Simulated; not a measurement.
# SiC (Moissanite): band gap by G0W0 on PBE

Wanted: the gap of SiC (Moissanite) with a many-body correction, and the time that it takes.

Program: an electronic-structure code. Level of theory: PBE, then G0W0 on it, plane waves, PAW. Results are calculated unless marked as measured.

**What was measured.**

- Gap 3 eV: optical absorption onset, approximate; UV-Vis-NIR transmission; bulk crystal (400 micron semi-insulating 6H-SiC wafer) (“Effects of energetic ion irradiation on WSe2/SiC heterostructures”, 2017, pmc:5482891).

- Gap 3.03 eV: indirect gap, experimental literature value; quoted from earlier experiment; bulk crystal (quoted in “Charge spill-out and work function of few-layer graphene on SiC(0001)”, 2018, arxiv:1806.04908).

- Gap 3.02 eV: band gap at cryogenic temperature; bulk crystal (literature value) (quoted in “Silicon carbide diodes for neutron detection”, 2020, arxiv:2009.14696).

## (1) Set-up

The structure is hexagonal, space group P6_3mc (No. 186). The conventional cell has a = 3.081 Å, b = 3.081 Å, c = 15.125 Å, α = 90.00°, β = 90.00°, γ = 120.00°. Nearest to Si lie 4 C at 1.88 to 1.90 Å. Nearest to Si lie 4 C at 1.89 Å. C has 4 Si at 1.88 to 1.89 Å nearest. C has 4 Si at 1.89 Å nearest. C has 4 Si at 1.89 to 1.90 Å nearest. Farther neighbours are not listed.

The cell and positions come from the Crystallography Open Database and are kept as given unless a step says otherwise. The default PAW set here is soft_2. Its files were made with PBE.

## (2) The PBE band structure

Levels along a band path and on the mesh show where this functional puts the band edges.

This step: DFT, PBE, plane waves, PAW.

input.yaml reads:

```yaml
crystal:
  lattice:
    - [3.081, 0.0, 0.0]
    - [-1.5405, 2.6682242691, 0.0]
    - [0.0, 0.0, 15.1248]
  atoms:
    - { symbol: Si, position: [0.0, 0.0, 0.0] }
    - { symbol: Si, position: [0.0, 0.0, 0.5] }
    - { symbol: Si, position: [0.3333333333, 0.6666666667, 0.1664] }
    - { symbol: Si, position: [0.6666666667, 0.3333333333, 0.6664] }
    - { symbol: Si, position: [0.6666666667, 0.3333333333, 0.3329] }
    - { symbol: Si, position: [0.3333333333, 0.6666666667, 0.8329] }
    - { symbol: C, position: [0.3333333333, 0.6666666667, 0.0412] }
    - { symbol: C, position: [0.6666666667, 0.3333333333, 0.5412] }
    - { symbol: C, position: [0.6666666667, 0.3333333333, 0.208] }
    - { symbol: C, position: [0.3333333333, 0.6666666667, 0.708] }
    - { symbol: C, position: [0.0, 0.0, 0.3746] }
    - { symbol: C, position: [0.0, 0.0, 0.8746] }
kpoints:
  mp_grid: { grid: [12, 12, 2] }
  band_path:
    path:
      - [[0.0, 0.0, 0.0], [0.5, 0.0, 0.0], [0.33333333, 0.33333333, 0.0], [0.0, 0.0, 0.0], [0.0, 0.0, 0.5], [0.5, 0.0, 0.5], [0.33333333, 0.33333333, 0.5], [0.0, 0.0, 0.5]]
      - [[0.5, 0.0, 0.5], [0.5, 0.0, 0.0]]
      - [[0.33333333, 0.33333333, 0.5], [0.33333333, 0.33333333, 0.0]]
    npoints: 10
hamiltonian:
  xc: pbe
scf:
  occupations: { method: fermi_dirac, width: 0.02 }
  n_extra_bands: 8
output:
  eigenvalues: true
  write_density: true
  write_potential: true
  elf: true
  volumetric_format: npy
```

On the command line:

```console
$ dft run input.yaml --threads 4 --pin off --max-ram 138240MiB --backend cuda --events-out ev --progress --plain --runs-dir out --devices 1 --max-vram 26GiB
```

Numbers of over 12 decimals in the logs are rounded to 6 here.

Output:

```text
scf.n_extra_bands = 8 over 24 filled bands (N_el = 48.0): the run solves 32 bands
GPUs: using 1 of 1 available (devices: 1).
Engine: dft, x86_64-unknown-linux-gnu
Pseudopotentials: kind: paw
Pseudopotential: Si, paw, valence charge 4, recommended cutoff 420 eV (normal), Si.paw
Pseudopotential: C, paw, valence charge 4, recommended cutoff 420 eV (normal), C.paw
Functional definition: PBE
  parameter kappa = 0.804
  parameter beta = 0.066725
  exchange = pbe_x(kappa = kappa, mu = beta*pi^2/3)
  correlation = pbe_c(beta = beta)
device memory: the entry about to start is reckoned to put 3.2 GiB on a device that reports 44.6 GiB free (of which the cap on the GPU budget leaves the run 26.0 GiB)
GPU FFT provider: cuFFT
GPU libraries: cuBLAS 13.8.2, cuFFT 12.4.0, cuSOLVER 12.3.4
Crystal: 12 atoms, lattice volume = 124.338 Å³
Basis set: ecut = 420 eV, 2415 PW (Γ)
Bands: 32, of which v1, the nominal top of the filled ones, is band 24 counted from 1 (23 counted from 0)
Symmetry: 12 space group operations
Space group: P63mc (ITA 186), of the structure as read, at distance tolerance 5.0e-5 Å
k-points: 38 of 288
Non-local potential: Si, projectors of the file, l = 0: 2, l = 1: 2, l = 2: 2
Non-local potential: C, projectors of the file, l = 0: 2, l = 1: 2, l = 2: 1
PAW form: soft (Blöchl's): semilocal exchange-correlation on the pseudo side does not see the compensation charge
PAW one-centre angular grid: Si, 110 points (default); XC on 64 Gauss nodes
PAW one-centre angular grid: C, 110 points (default); XC on 64 Gauss nodes
Initial density: superposition of atomic densities (neutral atoms: chi_scale 0, normalization atom), corrected by the library's trained network
Initial wavefunctions: pseudopotential atomic-orbital guess
GPU buffer pool allocated for 62208 grid points (all kernels)
GPU transforms: local potential and band sums: pruned to the plane-wave sphere, on 24×24×108
Functional: x = pbe(κ = 0.804, μ = 0.219515), c = pbe(β = 0.066725)
SCF iter   1: F=—  HF=-5322.953446 eV  |F-HF|=—  |Δ(HF+E_count)|=         —  Δρ=2.66e-3  dr2=9.33e-3  ethr=1.77e-3  ⟨swp⟩=8.1  Hψ=6606  notcnv=0
preconditioner: auto → none  [insulator: Δε(μ)=1.988 eV  Ē_g=11.112 eV  σ=0.020 eV  W_gap=1.00  n_scr=10 (ndim 8)  ℏωp=23.1 eV  f_vac=0.000  D(μ)=0.00/eV (n_scr^D=0)  ε∞_Penn≈5.3]
SCF iter   2: F=—  HF=-5322.952920 eV  |F-HF|=—  |Δ(HF+E_count)|=   5.26e-4  Δρ=7.48e-4  dr2=2.89e-4  ethr=1.94e-5  ⟨swp⟩=2.2  Hψ=2418  notcnv=0  defer=114
SCF iter   3: F=—  HF=-5322.953163 eV  |F-HF|=—  |Δ(HF+E_count)|=   2.43e-4  Δρ=3.38e-4  dr2=5.60e-5  ethr=6.03e-7  ⟨swp⟩=2.7  Hψ=2086  notcnv=0  defer=114
SCF iter   4: F=—  HF=-5322.953268 eV  |F-HF|=—  |Δ(HF+E_count)|=   1.05e-4  Δρ=6.32e-5  dr2=1.48e-5  ethr=1.17e-7  ⟨swp⟩=2.0  Hψ=1990  notcnv=0  defer=114
SCF iter   5: F=—  HF=-5322.953266 eV  |F-HF|=—  |Δ(HF+E_count)|=   1.20e-6  Δρ=1.89e-5  dr2=2.66e-7  ethr=3.08e-8  ⟨swp⟩=2.0  Hψ=1718  notcnv=0  defer=114
SCF iter   6: F=-5322.953267 eV  HF=-5322.953267 eV  |F-HF|=7.33e-9  |Δ(HF+E_count)|=   5.42e-7  Δρ=3.20e-6  dr2=8.32e-9  ethr=2.08e-10  ⟨swp⟩=8.4  Hψ=3894  notcnv=0
SCF 1 converged in 6 iterations: F = -5322.953267 eV  dr2 = 8.32e-9
  greatest PAW one-centre occupation: 0.645 electrons in one spin orbital (limit 2), on the C atom at site 7 (counted from 0), in its partial waves of l = 0
device memory: the entry about to start is reckoned to put 4.8 GiB on a device that reports 44.6 GiB free (of which the cap on the GPU budget leaves the run 26.0 GiB)
NSCF: frozen V_eff on 93 k-points, pencils in batches of 32, up to order 144
SCF converged after 6 iterations
Free energy (F): -5322.953267 eV
Harris-Foulkes:  -5322.953267 eV  (|F-HF|=7.33e-9)
Internal energy: -5322.953267 eV  (E = F + TS)
E sigma→0 (E₀):  -5322.953267 eV
Fermi energy:    10.514015 eV
--- Per-component energies (eV) ---
  E_band       = 171.398702
  E_kinetic    = 813.843116
  E_local      = -628.573019  (includes V_loc(G=0)·N_el)
  E_nonlocal   = 310.934011
  E_hartree    = 193.242765
  E_xc         = -632.905069
  E_vxc        = -656.074354  (∫ρ·V_xc dr)
  E_paw        = -3672.478255  (= ΣΔE_a)
  E_vpaw       = -55.216329  (= ΣTr[D̂ρ^β])
  E_aug_tail   = 0.000069  (compensation charges beyond the density's cutoff)
  E_ewald      = -1707.016885
  E_smearing   = -0.000000  (= −TS)
  E_closure    = -0.000000  (closes the sum)
  Σ components = -5322.953267   (vs F -5322.953267, Δ=0.00e0)
--- Band table (eV; the first three rows and the last of 38) ---
  k-point 0: bands = [... 20 lower, 9.2219, 9.4738, 9.5089, 9.5089, 14.6730, 14.8441, 15.2447, 15.7540, ... 4 higher]
  k-point 1: bands = [... 20 lower, 9.4142, 9.4142, 9.4142, 9.4142, 14.7400, 14.7400, 15.4779, 15.4779, ... 4 higher]
  k-point 2: bands = [... 20 lower, 9.0633, 9.1134, 9.3967, 9.4601, 14.9797, 15.1747, 15.4120, 15.8754, ... 4 higher]
  k-point 37: bands = [... 20 lower, 6.8856, 6.8856, 7.2487, 7.2487, 13.1844, 13.1844, 13.8231, 13.8231, ... 4 higher]
```

Elapsed: 3.5 s, on 1 × NVIDIA H100 80GB HBM3 (shared by 3 runs) with 4 threads of AMD EPYC 7R13 (Zen 3), shared host; peak memory 0.97 GiB; 4.9 s of CPU time.

In the SCF lines HF is the Harris–Foulkes energy and dr2 the Hartree energy of the density residual, in eV; the loop may stop once dr2 is under the threshold and the program's other checks hold. Hψ counts applications of the Hamiltonian.

Numbers from this step:

* filled bands: 24
* gap: 2.011 eV
* valence top at: Γ
* conduction bottom at: k = (0.500, 0.000, 0.200)
* least direct gap: 3.120 eV

Over mesh and path the gap is 2.011 eV, from k = Γ to k = (0.500, 0.000, 0.200). The least direct gap found is 3.120 eV, at k = (0.500, 0.000, 0.000). On the 12×12×2 mesh alone the same run gives 2.016 eV, so that mesh misses an edge of PBE: 2.016 − 2.011 = +0.005 eV.

The electronic bands at the labelled points (eV, zero at the top of the highest nominally filled band):

```
    point  band 21  band 22  band 23  band 24  band 25  band 26  band 27  band 28
        Γ    -0.29    -0.04     0.00     0.00     5.16     5.34     5.74     6.25
  halfway    -1.17    -1.09    -0.70    -0.53     3.67     3.89     4.38     5.01
        M    -1.84    -1.76    -1.66    -1.10     2.02     2.21     3.23     3.89
  halfway    -2.44    -2.22    -2.00    -1.77     2.85     3.50     4.51     4.92
        K    -3.13    -2.20    -2.07    -2.07     3.49     3.49     3.74     5.04
  halfway    -1.77    -1.73    -1.30    -0.72     4.78     4.86     4.97     5.06
        Γ    -0.29    -0.04     0.00     0.00     5.16     5.34     5.74     6.25
  halfway    -0.20    -0.20    -0.02    -0.02     5.18     5.30     5.81     6.15
        A    -0.09    -0.09    -0.09    -0.09     5.23     5.23     5.97     5.97
  halfway    -0.99    -0.99    -0.71    -0.71     3.77     3.77     4.73     4.73
        L    -1.71    -1.71    -1.31    -1.31     2.06     2.06     3.44     3.44
  halfway    -2.67    -2.67    -1.67    -1.67     3.20     3.20     4.47     4.47
        H    -2.62    -2.62    -2.26    -2.26     3.68     3.68     4.31     4.31
  halfway    -1.95    -1.95    -0.85    -0.85     4.73     4.73     5.12     5.12
        A    -0.09    -0.09    -0.09    -0.09     5.23     5.23     5.97     5.97
jump to L    -1.71    -1.71    -1.31    -1.31     2.06     2.06     3.44     3.44
  halfway    -2.00    -1.64    -1.53    -1.16     2.01     2.16     3.29     3.68
        M    -1.84    -1.76    -1.66    -1.10     2.02     2.21     3.23     3.89
jump to H    -2.62    -2.62    -2.26    -2.26     3.68     3.68     4.31     4.31
  halfway    -2.97    -2.32    -2.16    -2.16     3.58     3.58     3.90     4.80
        K    -3.13    -2.20    -2.07    -2.07     3.49     3.49     3.74     5.04
```

Valence density in the ac plane at fractional y = 0.000, with atoms of Si and C within 0.2 Å of it. It is the smooth field of the valence electrons, not physical close to the nuclei.

Ten even steps from '0' (0.1 e/Å³) to '9' (1.8 e/Å³), each cell a mean:
```
1111110000011111
5542100000001245
9985321000123589
8775322111223577
1111111101111111
0000000111000000
0000012333210000
0000123343321000
0000011111110000
0000000111000000
0111111222111111
0012222222222210
1111110000011111
5542100000001245
9985321000123589
8775322111223577
1111111101111111
0000000111000000
0000012333210000
0000123343321000
0000011111110000
0000000111000000
0111111222111111
0012222222222210
```
Columns run along a (3.1 Å), rows up along c (15.1 Å). Atoms in or near the plane, at fractional coordinates: Si at (0.00, 0.00), Si at (0.00, 0.50), C at (0.00, 0.37), C at (0.00, 0.87).

Electrostatic potential energy in the ac plane at fractional y = 0.000, with atoms of Si and C within 0.2 Å of it. With pseudopotentials it is smooth inside the atoms' cores, unlike the true potential.

Ten even steps from '0' (-47 eV) to '9' (13 eV), each cell a mean:
```
1124789999987421
6788999999999887
0026899999998620
2247888878888742
9999998888899999
9999999999999999
9999999888999999
9999988777889999
9999988888889999
9999999999999999
6678899999998876
0013689999986310
1124789999987421
6788999999999887
0026899999998620
2247888878888742
9999998888899999
9999999999999999
9999999888999999
9999988777889999
9999988888889999
9999999999999999
6678899999998876
0013689999986310
```
Columns run along a (3.1 Å; values clipped at the 3rd and 97th percentile), rows up along c (15.1 Å). Atoms in or near the plane, at fractional coordinates: Si at (0.00, 0.00), Si at (0.00, 0.50), C at (0.00, 0.37), C at (0.00, 0.87).

(Continued in part 2 of 2.)

[Paths, hosts, dates, memory and timing lines, banners, echoed tables and standing remarks are left out of the program output.]

[Logs are printed without paths, hosts, clocks, repeated set-up lines and the standing remarks that a program may print on its own settings, such as how far it seeks lower states.]

[Runs of the session that timed out or met a known fault of the program may be left out.]

[Cells called generated may have been cut or substituted from an entry of the Crystallography Open Database or the Materials Project.]

[Hosts, paths, dates, database ids (printed as entryN), source tags and the programs' standing remarks are cut or masked in the printed files.]

[Where an RPA ε∞ is given, it is that of the G0W0 mesh and is not shown converged in it. Names of k-points follow the symmetry that the program found, which can be lower than the space group named. Band edges on a path are those of the sampled points; other points can move an edge, and change direct to indirect where valleys lie close.]

[Hybrid gaps are those of their k-mesh and are not shown converged in it.]
